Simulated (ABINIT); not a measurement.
CsCaH3 (Pm-3m), treated twice.

```cif
data_structure
_symmetry_space_group_name_H-M 'P 1'
_symmetry_Int_Tables_number 1
_cell_length_a 4.6212
_cell_length_b 4.6212
_cell_length_c 4.6212
_cell_angle_alpha 90.000
_cell_angle_beta 90.000
_cell_angle_gamma 90.000
_cell_volume 98.69
loop_
_atom_site_label
_atom_site_type_symbol
_atom_site_fract_x
_atom_site_fract_y
_atom_site_fract_z
_atom_site_occupancy
Cs1 Cs 0.00000 0.00000 0.00000 1
Ca2 Ca 0.50000 0.50000 0.50000 1
H3 H 0.50000 0.00000 0.50000 1
H4 H 0.00000 0.50000 0.50000 1
H5 H 0.50000 0.50000 0.00000 1
```

The cell and positions are those that the Materials Project relaxed with its own functionals (PBE, PBE+U or r2SCAN), kept fixed. Spin-orbit coupling is left out unless a run names it.

The first (ABINIT, G0W0 on LDA, norm-conserving files, 2×2×2 mesh, 76 bands, screening to 106.1 eV, Godby-Needs plasmon pole) moved the gap on the mesh from 2.81 eV to 5.08 eV.

Q: What gap does the second give (ABINIT, evGW on LDA, norm-conserving files, 2×2×2 mesh, 76 bands, screening to 106.1 eV, Godby-Needs plasmon pole, carried to self-consistency)?

6.16 eV, that is +1.08 eV from the first. Updating W too weakens the screening and widens the gap further.

The 2×2×2 mesh is coarse for this cell, which bears on the long-range parts of exchange and screening.

This is the ideal cubic cell; many perovskites, halides above all, are cubic only on average, and local tilts or off-centring can widen the gap.

Measured cost of this study's runs, whether or not they are used above (ABINIT, LDA, CsCaH3, 5 atoms, cutoff 31 Ha), all on 4 MPI ranks of Arm Neoverse V2, shared host:

| run | k-mesh | bands | screening cutoff | frequencies | runs | wall time |
| --- | --- | --- | --- | --- | --- | --- |
| SCF | 4×4×4 | – | – | – | 1 | 11 s |
| states at fixed density | 2×2×2 | 82 | – | – | 1 | 22 s |
| screening | 2×2×2 | 76 | 3.9 Ha | plasmon pole | 1 | 6 s |
| G0W0 self-energy | 2×2×2 | 76 | 3.9 Ha | plasmon pole | 1 | 5.3 s |
| screening, one cycle | 2×2×2 | 76 | 3.9 Ha | plasmon pole | 7 | 3.7 to 5 s each |
| evGW self-energy, one cycle | 2×2×2 | 76 | 3.9 Ha | plasmon pole | 4 | 22 s each |

Each time is that of one step. Some steps read the files of earlier runs, which need not all be listed here.

[Paths, hosts, dates, memory and timing lines, banners, echoed tables and standing remarks are left out of the program output.]

[Logs are printed without paths, hosts, clocks, repeated set-up lines and the standing remarks that a program may print on its own settings, such as how far it seeks lower states.]

[Runs of the session that timed out or met a known fault of the program may be left out.]

[Hosts, paths, dates, database ids (printed as entryN), source tags and the programs' standing remarks are cut or masked in the printed files.]

[G0W0 gaps are taken among the corrected bands and points alone; a level outside them can change the order at an edge.]

[Where the unnamed code stands beside ABINIT at settings called matched, ABINIT's density can come from a denser mesh and the files from another edition; pairs whose starting gaps differed by over 0.03 eV were left out, so agreement reads better than it is.]
